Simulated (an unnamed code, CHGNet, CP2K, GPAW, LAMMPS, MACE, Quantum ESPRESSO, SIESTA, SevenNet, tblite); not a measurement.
**Liquid 67SiO2-18Na2O-15SrO (mol %) at 3000 K (111 atoms) in GPAW**

Aim: run liquid 67SiO2-18Na2O-15SrO (mol %) at 3000 K (111 atoms) in GPAW and see how near its forces come to a plane-wave reference.

Program: GPAW 26.7.0. Level of theory: the method is named at each step. Results are calculated unless marked as measured.

## (1) The starting structure

The cell holds 111 atoms: 26 Si, 14 Na, 6 Sr and 65 O. Its edges and angles: a = 12.399 Å, b = 12.399 Å, c = 12.399 Å, α = 90.0°, β = 90.0°, γ = 90.0°. 111 atoms (26 Si, 14 Na, 6 Sr, 65 O) placed at random at 2.73 g/cm³, melted at 4000 K for 10 ps at fixed volume with the Morse and Coulomb pair potential with partial charges (Pedone, Malavasi, Menziani, Cormack and Segre, J. Phys. Chem. B 110, 11780 (2006)). Snapshot at the end of a hold of 10 ps at 3000 K and zero pressure.

The yardstick, on the same geometry:

```
method                 : Kohn-Sham DFT, PBE, SSSP efficiency 1.3.0 pseudopotentials, plane waves (Quantum ESPRESSO 7.5); sssp-pbe-1.3.0-efficiency, cutoffs 60/480 Ry, Γ point
r.m.s. force component : 3.492 eV/Å
longest force          : 17.44 eV/Å
pressure               : 4.68 GPa
time                   : 7.2 min on 4 MPI ranks of Arm Neoverse V1, shared host
CPU time               : 29 min
```

## (2) PBE, LCAO dzp, h 0.18 Å

Method: Kohn-Sham DFT, PBE, PAW, atomic orbitals (dzp).

run.py

```python
import numpy as np
from ase.io import read
from gpaw import GPAW, FermiDirac
from ase.parallel import parprint as print

atoms = read("structure.xyz")
atoms.calc = GPAW(
    mode="lcao",
    basis="dzp",
    h=0.18,
    xc="PBE",
    kpts={"size": (1, 1, 1), "gamma": True},
    occupations=FermiDirac(0.05),
    maxiter=200,
    symmetry={"point_group": False},
    txt="gpaw.txt",
)
energy = atoms.get_potential_energy(force_consistent=True)
forces = atoms.get_forces()
print(f"energy {energy:.6f} eV")
print("forces (eV/A)")
for i, (a, f) in enumerate(zip(atoms, forces)):
    print(f"{i:4d} {a.symbol:2s} {f[0]:10.5f} {f[1]:10.5f} {f[2]:10.5f}")
print(f"Fermi level {atoms.calc.get_fermi_level():.4f} eV")
for k in range(len(atoms.calc.get_ibz_k_points())):
    for s in range(atoms.calc.get_number_of_spins()):
        e = atoms.calc.get_eigenvalues(kpt=k, spin=s)
        n = np.searchsorted(e, atoms.calc.get_fermi_level())
        print(f"k {k} spin {s} levels about the Fermi level:", np.round(e[max(n - 6, 0):n], 4).tolist(), "|", np.round(e[n:n + 6], 4).tolist())
```

structure.xyz

```xyz
111
Lattice="12.39939 0.00000 0.00000 0.00000 12.39939 0.00000 0.00000 0.00000 12.39939" Properties=species:S:1:pos:R:3 pbc="T T T"
Si 8.44485 6.22276 2.42098
Si 2.81032 6.59164 10.63793
Si 1.76158 6.32604 5.26453
Si 9.09793 1.08693 1.89934
Si 6.44632 0.98860 7.44794
Si 6.35692 11.52722 2.22668
Si 11.72263 2.77201 9.36092
Si 8.59885 10.16961 11.33081
Si 1.86226 6.98644 8.15235
Si 2.27541 0.09448 6.75705
Si 11.69498 8.97691 10.73415
Si 11.37483 6.17006 8.68007
Si 11.39578 0.91136 3.93792
Si 3.33816 8.33909 3.33271
Si 0.75711 9.90934 8.36612
Si 6.40862 8.19538 2.87765
Si 11.74904 4.90594 4.64531
Si 0.68631 3.02111 2.37647
Si 6.21085 11.47266 10.07587
Si 4.10817 2.51956 2.76370
Si 4.35095 0.03125 12.39170
Si 6.34812 7.92371 6.10447
Si 4.04914 1.50082 9.23271
Si 6.70745 3.81058 2.16506
Si 0.01376 2.31993 6.39288
Si 4.54574 0.27886 4.65200
Na 9.97097 0.49684 7.85737
Na 3.21330 9.48082 0.16975
Na 9.80271 0.14544 10.80049
Na 4.70532 10.91568 7.12171
Na 0.53751 10.08988 4.91685
Na 5.28549 4.58418 10.92473
Na 2.53481 9.42974 10.38945
Na 10.16589 7.78310 5.36881
Na 3.44195 4.61939 6.00354
Na 5.20526 7.70634 8.90822
Na 1.00237 10.55188 2.62805
Na 8.23778 6.83913 11.79207
Na 6.16770 8.62452 11.96343
Na 0.91941 6.24532 1.53021
Sr 4.10817 5.83466 1.67689
Sr 8.19724 5.18642 6.28289
Sr 10.37345 3.92156 0.01748
Sr 2.41615 2.85310 11.73962
Sr 8.89111 8.44659 8.65031
Sr 10.78921 10.01387 2.12960
O 2.71001 5.18716 4.49379
O 9.90612 1.01663 0.71681
O 7.62042 11.25046 10.68369
O 3.06451 0.53937 8.21534
O 1.68991 8.68255 8.64411
O 4.01988 7.78979 10.76317
O 3.06798 11.88978 0.11903
O 11.50614 4.42075 9.24660
O 10.52646 5.05164 5.36088
O 2.58341 6.33001 9.18596
[... 51 atom lines left out ...]
O 5.30694 10.51952 10.47252
O 3.32341 12.18500 5.61668
O 1.39518 1.40225 6.48922
O 5.81395 0.65779 6.01346
```

Run with:

```bash
OMP_NUM_THREADS=1 mpirun -np 2 gpaw python run.py > output.txt
```

Output:

```text
energy -674.867714 eV
forces (eV/A)
   0 Si   -1.74354    1.85796    0.96715
   1 Si    0.46134    3.62258    9.97122
   2 Si   -1.48404   -0.28623  -13.19770
   3 Si  -10.45416    1.09194    3.55114
   4 Si    0.65946   -2.46411   -0.46489
   5 Si    4.18132   -2.35773    4.43133
   6 Si   -2.86898   -1.57423   -2.02899
   7 Si    4.09084   -3.00013   -1.31743
   8 Si   -8.16324    6.41044   -8.71530
   9 Si    0.56884    4.11754    4.53278
  10 Si   -5.57913   -4.94215   -3.92989
  11 Si   -5.99590   -2.77589    3.84152
  12 Si    0.29093   -1.73109   -0.44699
  13 Si   -1.60200    2.16219    4.82126
  14 Si   -1.48132    2.32893   -2.90229
  15 Si    1.05594    1.11112    3.49070
  16 Si    5.97066   -4.05951   -6.25231
  17 Si    1.91857    0.00372   10.03323
  18 Si    6.86839   11.80546   -8.53899
  19 Si   -7.70860   -1.06010   -2.39499
  20 Si   12.13046    6.96858   -0.68084
  21 Si   -5.62109    1.07451   -2.50289
  22 Si   -0.88069   -4.14495   -2.01803
  23 Si    4.42660    0.83991   -6.50681
[...]
103 O    -1.08838    4.25122    2.15690
 104 O    -0.31487   -1.37753   -0.52326
 105 O    -1.38542    1.84488   -1.36783
 106 O     2.46060   -0.22936    5.29777
 107 O   -11.99684  -12.13123    5.33126
 108 O     1.02640   -1.98945   -2.26338
 109 O    -0.16333    0.96484   -1.18176
 110 O    -3.24082   -1.50925   -3.91459
Fermi level 2.6865 eV
k 0 spin 0 levels about the Fermi level: [1.8138, 1.9104, 1.9504, 2.0288, 2.1318, 2.5106] | [2.8625, 3.4069, 3.8675, 4.124, 4.2654, 4.5922]
```

gpaw.txt:

```text
Input parameters:
  mode=LCAO(),
  basis={'default': 'dzp'},
  h=0.18,
  kpts=MonkhorstPack(size=(1, 1, 1), gamma=True),
  maxiter=200,
  occupations=Occupations(name='fermi-dirac', width=0.05, fixmagmom=False),
  symmetry=Symmetry(point_group=False),
  xc=XC(name='PBE')
Unit cell  # Å
| periodic |         x |         y |         z |   lengths |    angles |
|----------|-----------|-----------|-----------|-----------|-----------|
|      yes | 12.399390 |  0.000000 |  0.000000 | 12.399390 | 90.000000 |
|      yes |  0.000000 | 12.399390 |  0.000000 | 12.399390 | 90.000000 |
|      yes |  0.000000 |  0.000000 | 12.399390 | 12.399390 | 90.000000 |
Number of symmetries: 1
Symmetry operations  # r_c * U_cc + t_c -> r_c
|   | kind |            matrix            |
|---|------|------------------------------|
| 0 |  E   |  1, 0, 0,  0, 1, 0,  0, 0, 1 |
BZ-sampling:
  Number of BZ points: 1
  Number of IBZ points: 1
  Monkhorst-Pack size: [1, 1, 1]
  Monkhorst-Pack shift: [0, 0, 0]
[... lines left out ...]
      Number of RI-basis functions 0
Reference energy: -918541.517094  # eV
eigensolver:
density mixing:
  MSR1-Mixer
occupation numbers:
  Fermi-Dirac:
    width: 0.0500  # eV
FastPoissonSolver using
    Stencil: 6*3+1=19 point O(h^6) finite-difference Laplacian
xc functional:
  name: PBE with 2 nearest neighbor stencil
interpolation: tri-quintic # 5. degree polynomial
convergence criteria:
- Maximum [total energy] change in last 3 cyles: 0.0005 eV / valence electron
- Maximum integral of absolute [dens]ity change: 0.0001 electrons / valence electron
- Maximum integral of absolute [eigenst]ate change: 4e-08 eV^2 / valence electron
maximum number of iterations: 200
SCF iterations
|iter     |      energy | eigst |  dens |
|---------|-------------|-------|-------|
|iter:   1| -760.777708 |      c|       |
|iter:   2| -738.505518 |      c| -0.82 |
|iter:   3| -675.090105 |      c| -0.87 |
|iter:   4| -676.052436 |      c| -1.43 |
|iter:   5| -674.851625 |      c| -1.66 |
|iter:   6| -674.897554 |      c| -1.92 |
|iter:   7| -674.953049c|      c| -2.43 |
|iter:   8| -674.907899c|      c| -2.70 |
|iter:   9| -674.872666c|      c| -2.94 |
|iter:  10| -674.864057c|      c| -3.22 |
|iter:  11| -674.857324c|      c| -3.49 |
|iter:  12| -674.854893c|      c| -3.85 |
|iter:  13| -674.854656c|      c| -4.24c|
Converged in 13 steps
Energy contributions relative to reference atoms: (reference = -918541.517094)
Energy contributions:
  Kinetic:         951.348662
  Coulomb:        -801.674507
  Zero:             10.599656
  External:          0.000000
  Xc:             -835.115411
  Entropy:          -0.026115
  Spinorbit:         0.000000
  ----------------------------
  Free energy:    -674.867714
  Extrapolated:   -674.854656
dipole moment: (-125.931985, -8.732994, -31.963184)  # |e|*Ang
Fermi level: 2.687
Eigenvalues  # (at kpt = [0.000, 0.000, 0.000])
| band index |      eig [eV] | occ [0-2] |
|------------|---------------|-----------|
|          0 |       -34.977 |     2.000 |
|        ... |               |           |
|        318 |         1.636 |     2.000 |
|        319 |         1.755 |     2.000 |
[...]
|        333 |         4.846 |     0.000 |
|        ... |               |           |
|        395 |         8.585 |     0.000 |
Gap: 0.352 eV
Transition (v -> c):
  (s=0, k=0, n=325, [0.00, 0.00, 0.00]) -> (s=0, k=0, n=326, [0.00, 0.00, 0.00])
No difference between direct/indirect transitions
```

Banners, paths, timers and routine set-up lines are dropped from the logs unmarked, and long logs keep their key lines alone; longer cuts are marked.

Against the reference:

```
r.m.s. force component                           : 3.815 eV/Å
r.m.s. difference of force components            : 446.8 meV/Å
longest difference of force vectors              : 1786 meV/Å
force difference over r.m.s. force               : 12.8 %
slope of forces against the reference's          : 1.089
correlation of force components                  : 0.9964
gap (highest filled to lowest empty level) : 0.3519 eV
```

Length of the force difference by element (eV/Å):

```
element  atoms   mean  most
     Na     14  0.074  0.16
      O     65   0.82   1.8
     Si     26   0.70   1.3
     Sr      6   0.18  0.39
```

Levels nearest the highest filled one (eV from it): -0.70, -0.60, -0.56, -0.48, -0.38, 0.00, 0.35, 0.90, 1.36, 1.61, 1.75, 2.08.

The surroundings of Sr44, one of the 6 Sr atoms, nearest first, numbered as they follow in the input and with coordinates relative to it.

```csv
atom,x,y,z,distance (Å),bonds,Fx,Fy,Fz (eV/Å)
Sr44,0.00,0.00,0.00,0.00,5,-1.01,0.35,-0.62
O104,1.00,-0.03,-2.20,2.42,2,-1.09,4.25,2.16
O87,-1.76,0.48,1.61,2.44,3,-1.91,1.42,-10.15
O78,-1.70,-0.26,-1.78,2.48,2,3.39,-0.75,2.39
O92,0.77,2.40,-0.33,2.54,4,1.36,-2.45,2.04
O94,1.81,-1.03,1.98,2.87,2,0.45,-2.26,-2.99
Si23,1.63,-1.35,-2.51,3.28,4,-0.88,-4.14,-2.02
O93,-0.03,0.36,3.36,3.38,2,2.75,-0.70,-0.18
O89,2.36,-2.18,-1.06,3.38,2,0.53,-0.95,2.57
Na32,2.87,1.73,-0.81,3.45,2,-0.03,-0.39,0.23
Si21,1.93,-2.82,0.65,3.48,3,12.13,6.97,-0.68
Si18,-1.73,0.17,3.04,3.50,4,1.92,0.00,10.03
O53,0.65,-3.36,0.78,3.51,2,-12.10,-5.66,0.73
```

Atoms are counted from 1 here, from 0 in the log.

Forces lie 13 % from the reference's.

## (3) RPBE, LCAO dzp, h 0.18 Å

Method: Kohn-Sham DFT, RPBE, PAW, atomic orbitals (dzp).

run.py, as its differences from that of step 2:

```diff
@@ -10,3 +10,3 @@
     h=0.18,
-    xc="PBE",
+    xc="RPBE",
     kpts={"size": (1, 1, 1), "gamma": True},
```

structure.xyz is that of step 2.

Output:

```text
energy -641.048344 eV
forces (eV/A)
   0 Si   -1.75099    1.90196    1.01399
   1 Si    0.48740    3.66297   10.08487
   2 Si   -1.53800   -0.33808  -13.31915
   3 Si  -10.58250    1.15522    3.58204
   4 Si    0.69334   -2.49335   -0.47191
   5 Si    4.24567   -2.41833    4.52348
[...]
108 O     0.99282   -2.09921   -2.35060
 109 O    -0.10405    1.04382   -1.22138
 110 O    -3.21549   -1.50134   -4.04005
Fermi level 2.9260 eV
k 0 spin 0 levels about the Fermi level: [1.9844, 2.1287, 2.1536, 2.2374, 2.3464, 2.736] | [3.1161, 3.6517, 4.0946, 4.3405, 4.4702, 4.7893]
```

gpaw.txt:

```text
Input parameters:
  mode=LCAO(),
  basis={'default': 'dzp'},
  h=0.18,
  kpts=MonkhorstPack(size=(1, 1, 1), gamma=True),
  maxiter=200,
  occupations=Occupations(name='fermi-dirac', width=0.05, fixmagmom=False),
[... lines left out ...]
  Fermi-Dirac:
[... lines left out ...]
convergence criteria:
- Maximum [total energy] change in last 3 cyles: 0.0005 eV / valence electron
[... lines left out ...]
Converged in 13 steps
[... lines left out ...]
  Free energy:    -641.048344
[... lines left out ...]
Fermi level: 2.926
[... lines left out ...]
|        ... |               |           |
|        318 |         1.828 |     2.000 |
|        319 |         1.957 |     2.000 |
[...]
|        333 |         5.102 |     0.000 |
|        ... |               |           |
|        395 |         8.841 |     0.000 |
Gap: 0.380 eV
Transition (v -> c):
  (s=0, k=0, n=325, [0.00, 0.00, 0.00]) -> (s=0, k=0, n=326, [0.00, 0.00, 0.00])
No difference between direct/indirect transitions
```

Numbers from this run, and their distance from the reference:

```yaml
r_m_s_force_component: 3.887 eV/Å
r_m_s_difference_of_force_components: 532.8 meV/Å
longest_difference_of_force_vectors: 2129 meV/Å
force_difference_over_r_m_s_force: 15.26 %
slope_of_forces_against_the_reference_s: 1.108
correlation_of_force_components: 0.9953
spacing_of_highest_filled_and_lowest_empty_level: 0.3801 eV
```

Against the first run (13 %), the force difference from the reference is 15 %; the model has changed, so this is no error of the program alone.

## (4) Side by side

Differences are against the plane-wave reference, forces as r.m.s. over components; share is that over the reference's r.m.s. force, slope the least-squares factor from reference forces to these. Total energies of different programs have different zeros and aren't compared.

| run | Δ force, r.m.s. (meV/Å) | share (%) | slope | cores | CPU time | memory (GiB) |
| --- | --- | --- | --- | --- | --- | --- |
| reference | - | - | - | 4 | 29 min | 6.7 |
| GPAW PBE, LCAO dzp, h 0.18 Å | 447 | 12.8 | 1.089 | 2 | - | - |
| GPAW RPBE, LCAO dzp, h 0.18 Å | 533 | 15.3 | 1.108 | 2 | - | - |

CPU time is summed over cores on a shared host, where runs went side by side, so it is rough. Memory under MPI is the largest rank's times the ranks.

## (5) Outcome

| Quantity | Value |
| --- | --- |
| nearest in forces | GPAW PBE, LCAO dzp, h 0.18 Å, 13 % |

What this shows: The PBE run in local orbitals differs by 13 % (GPAW PBE, LCAO dzp, h 0.18 Å); basis, grid and potentials can all enter. Rows with another functional or a dispersion term differ by 15 % (GPAW RPBE, LCAO dzp, h 0.18 Å), which mixes the change of model with differences of basis and potentials. The potentials hold different valence shells: 680 electrons in the reference, 652 in GPAW; this bears on differences. The frame stands for 3000 K, but pressures are static and levels are smeared at 580 K, under the temperature of the frame, which matters where levels are partly filled. The network of bonds at the start is that of the classical potential that made the cell, and needn't be the one that DFT or experiment would give. The reference's stress is far from hydrostatic: its diagonal is 6.9, 0.9, 6.3 GPa, compression counted positive. The electronic-structure runs sample only Γ, in a cell whose shortest periodic width is 12 Å.

[Also dropped from logs without a mark: logging warnings of Python, and SIESTA's first energy breakdown and zero terms.]

[Logs are printed without paths, hosts, clocks, repeated set-up lines and the standing remarks that a program may print on its own settings, such as how far it seeks lower states.]

[Hosts, paths, dates, database ids (printed as entryN), source tags and the programs' standing remarks are cut or masked in the printed files.]
